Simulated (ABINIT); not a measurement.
# WSe2 (P6_3/mmc): one start, several treatments of the self-energy, part 2 of 2

How much does the gap of WSe2 (P6_3/mmc) depend on the approximation to the self-energy?

ABINIT 10.8.3; PBE and many-body steps on it, plane waves. Known limits of the many-body steps: not at the basis limit; no spin-orbit coupling; coarse k mesh.

So far. Step 5 (G0W0, Hybertsen-Louie plasmon pole): Against G0W0 in ABINIT (3×3×1 mesh, 190 bands, screening to 122.5 eV, Godby-Needs plasmon pole), the gap moves by +0.140 eV. Step 6 (G0W0, von der Linden-Horsch plasmon pole): Against G0W0 in ABINIT (3×3×1 mesh, 190 bands, screening to 122.5 eV, Godby-Needs plasmon pole), the gap moves by +0.115 eV.

The database entry behind the starting cell differs from later determinations by our own check (a about 0.2 % long), so it need not match the best structure at ambient conditions.

## 7. G0W0, Engel-Farid plasmon pole

Level of this step: G0W0 on PBE, plane waves, norm-conserving pseudopotentials (ABINIT).

run.abi reads:

```
acell 3*1.0 Angstrom
rprim 
  3.290000000028 -0.000000000007 0.000000000000
  -1.645000000008 2.849223578479 0.000000000000
  0.000000000000 0.000000000000 12.970000000000
ntypat 2
znucl 74 34
natom 6
typat 1 1 2 2 2 2
xred 
  0.333333333333 0.666666666667 0.250000000000
  0.666666666667 0.333333333333 0.750000000000
  0.333333333333 0.666666666667 0.621000000000
  0.666666666667 0.333333333333 0.121000000000
  0.333333333333 0.666666666667 0.879000000000
  0.666666666667 0.333333333333 0.379000000000
pp_dirpath "pseudos"
pseudos "W.upf, Se.upf"
ecut 58
ngkpt 3 3 1
nshiftk 1
shiftk 0 0 0
kptopt 1
chksymbreak 0
istwfk *1
occopt 1
irdwfk 1
optdriver 4
nband 190
gwcalctyp 0
ecutsigx 58
symsigma 1
nkptgw 2
kptgw 
  0.0000000000 0.0000000000 0.0000000000
  0.3333333333 0.3333333333 0.0000000000
bdgw 
  61 64
  61 64
ecuteps 4.5
irdscr 1
ppmodel 4
indata_prefix "in"
outdata_prefix "out"
tmpdata_prefix "tmp"
```

The run is started by

```bash
$ OMP_NUM_THREADS=1 mpirun -n 4 abinit run.abi > log
```

Numbers of over 12 decimals in the logs are rounded to 6 here.

What it wrote:

```text
.Version 10.8.3 of ABINIT. v10.8.2 released Aug 2026.

 Symmetries : space group P6_3/m m c (#194); Bravais hP (primitive hexag.)
[... echo of the input left out ...]
== DATASET  1 ==================================================================
-   mpi_nproc: 4, omp_nthreads: 1 (-1 if OMP is not activated)

--- !DatasetInfo
iteration_state: {dtset: 1, }
dimensions: {natom: 6, nkpt: 3, mband: 190, nsppol: 1, nspinor: 1, nspden: 1, mpw: 17365, }
cutoff_energies: {ecut:  58.0, pawecutdg:  -1.0, }
[...]
Band     E0 <VxcDFT>   SigX SigC(E0)      Z dSigC/dE  Sig(E)    E-E0       E
[...]
63  11.158 -16.260 -11.196  -4.067   0.799  -0.252 -15.464   0.796  11.954
       64  11.158 -16.260 -11.196  -4.067   0.799  -0.252 -15.464   0.796  11.954

== END DATASET(S) ==============================================================
================================================================================

 -outvars: echo values of variables after computation  --------
           etotal      0.0000000000E+00
            nband         190
             nkpt           3
          spgroup         194
 [... the other variables as echoed above ...]

 Calculation completed.
```

Run time: 25 s. Hardware: 4 MPI ranks of Intel Xeon Platinum 8175M at 2.50GHz (Skylake/Cascade Lake), shared host; peak memory 2 GiB.

Numbers from this step:

```yaml
g0w0_gap_on_the_points_computed: 1.917 eV
starting_gap_on_the_mesh: 1.330 eV
k_of_the_valence_top: 0, 0, 0
k_of_the_conduction_bottom: 0.3333, 0.3333, 0
least_direct_g0w0_gap_on_the_computed_points: 2.183 eV
```

Against G0W0 in ABINIT (3×3×1 mesh, 190 bands, screening to 122.5 eV, Godby-Needs plasmon pole), the gap moves by +0.039 eV.

## 8. One-shot Hartree-Fock

This step: one-shot Hartree-Fock on PBE, plane waves, norm-conserving pseudopotentials.

Changes to run.abi since step 7:

```diff
@@ -28,4 +28,4 @@
 optdriver 4
-nband 190
-gwcalctyp 0
+nband 66
+gwcalctyp 5
 ecutsigx 58
@@ -39,5 +39,4 @@
   61 64
-ecuteps 4.5
-irdscr 1
-ppmodel 4
+ixc_sigma 40
+fftgw 31
 indata_prefix "in"
```

What it wrote:

```text
.Version 10.8.3 of ABINIT. v10.8.2 released Aug 2026.

 Symmetries : space group P6_3/m m c (#194); Bravais hP (primitive hexag.)
[... echo of the input left out ...]
== DATASET  1 ==================================================================
-   mpi_nproc: 4, omp_nthreads: 1 (-1 if OMP is not activated)

--- !DatasetInfo
iteration_state: {dtset: 1, }
dimensions: {natom: 6, nkpt: 3, mband: 66, nsppol: 1, nspinor: 1, nspden: 1, mpw: 17365, }
cutoff_energies: {ecut:  58.0, pawecutdg:  -1.0, }
[...]
Band     E0 <VxcDFT>   SigX SigC(E0)      Z dSigC/dE  Sig(E)    E-E0       E
[...]
63  11.158 -16.260 -11.196   0.000   1.000   0.000 -11.196   5.064  16.222
       64  11.158 -16.260 -11.196   0.000   1.000   0.000 -11.196   5.064  16.222

== END DATASET(S) ==============================================================
================================================================================

 -outvars: echo values of variables after computation  --------
           etotal      0.0000000000E+00
            nband          66
             nkpt           3
          spgroup         194
 [... the other variables as echoed above ...]

 Calculation completed.
```

Wall time 20 s (4 MPI ranks); peak memory 1.9 GiB; 79 s of CPU time.

Numbers from this step:

* quasiparticle gap on the points computed: 7.044 eV
* starting gap on the mesh: 1.330 eV
* k of the valence top: 0, 0, 0
* k of the conduction bottom: 0.3333, 0.3333, 0
* least direct quasiparticle gap on the computed points: 7.597 eV

Against G0W0 in ABINIT (3×3×1 mesh, 190 bands, screening to 122.5 eV, Godby-Needs plasmon pole), the gap moves by +5.166 eV.

## 9. Side by side

Times are wall times on 4 MPI ranks of Intel Xeon Platinum 8175M at 2.50GHz (Skylake/Cascade Lake), shared host, good to a factor of about two. A run's time includes the screening step that it read.

```
                                     run   mesh  bands  screening cutoff (eV)  DFT gap (eV)  gap on the mesh (eV)  direct (eV)  ε∞ used     time
          G0W0, Godby-Needs plasmon pole  3×3×1    190                  122.5         1.330                 1.878        2.140    18.81  3.9 min
      G0W0, Hybertsen-Louie plasmon pole  3×3×1    190                  122.5         1.330                 2.018        2.279    18.81    4 min
G0W0, von der Linden-Horsch plasmon pole  3×3×1    190                  122.5         1.330                 1.993        2.280    18.81  3.9 min
          G0W0, Engel-Farid plasmon pole  3×3×1    190                  122.5         1.330                 1.917        2.183    18.81  3.8 min
                   one-shot Hartree-Fock  3×3×1      -                      -         1.330                 7.044        7.597        -     20 s
```

## 10. What came out

| Quantity | Value |
| --- | --- |
| G0W0, Godby-Needs plasmon pole | 1.878 eV |
| G0W0, Hybertsen-Louie plasmon pole | 2.018 eV |
| G0W0, von der Linden-Horsch plasmon pole | 1.993 eV |
| G0W0, Engel-Farid plasmon pole | 1.917 eV |
| one-shot Hartree-Fock | 7.044 eV |
| known limits | not at the basis limit; no spin-orbit coupling; coarse k mesh |

G0W0, Hybertsen-Louie plasmon pole: +0.140 eV against G0W0, Godby-Needs plasmon pole. G0W0, von der Linden-Horsch plasmon pole: +0.115 eV against G0W0, Godby-Needs plasmon pole. G0W0, Engel-Farid plasmon pole: +0.039 eV against G0W0, Godby-Needs plasmon pole. One-shot Hartree-Fock: +5.166 eV against G0W0, Godby-Needs plasmon pole. Bare exchange alone opens the gap to 7.04 eV; against G0W0, correlation takes back 5.17 eV. Bands and cutoff are finite, so the gap is not at the basis limit. The miss can reach some tenths of an eV and take either sign; the mesh is an error of its own. In the G0W0 runs levels were corrected at 2 k points alone, so a gap called «on the mesh» is the least over those, and an edge elsewhere would be missed. The 3×3×1 mesh is coarse for this cell, which bears on the long-range parts of exchange and screening. The many-body steps are scalar-relativistic: spin-orbit coupling is not in them.

[Paths, hosts, dates, memory and timing lines, banners, echoed tables and standing remarks are left out of the program output.]

[Logs are printed without paths, hosts, clocks, repeated set-up lines and the standing remarks that a program may print on its own settings, such as how far it seeks lower states.]

[Runs of the session that timed out or met a known fault of the program may be left out.]

[Hosts, paths, dates, database ids (printed as entryN), source tags and the programs' standing remarks are cut or masked in the printed files.]

[G0W0 gaps are taken among the corrected bands and points alone; a level outside them can change the order at an edge.]

[Where the unnamed code stands beside ABINIT at settings called matched, ABINIT's density can come from a denser mesh and the files from another edition; pairs whose starting gaps differed by over 0.03 eV were left out, so agreement reads better than it is.]
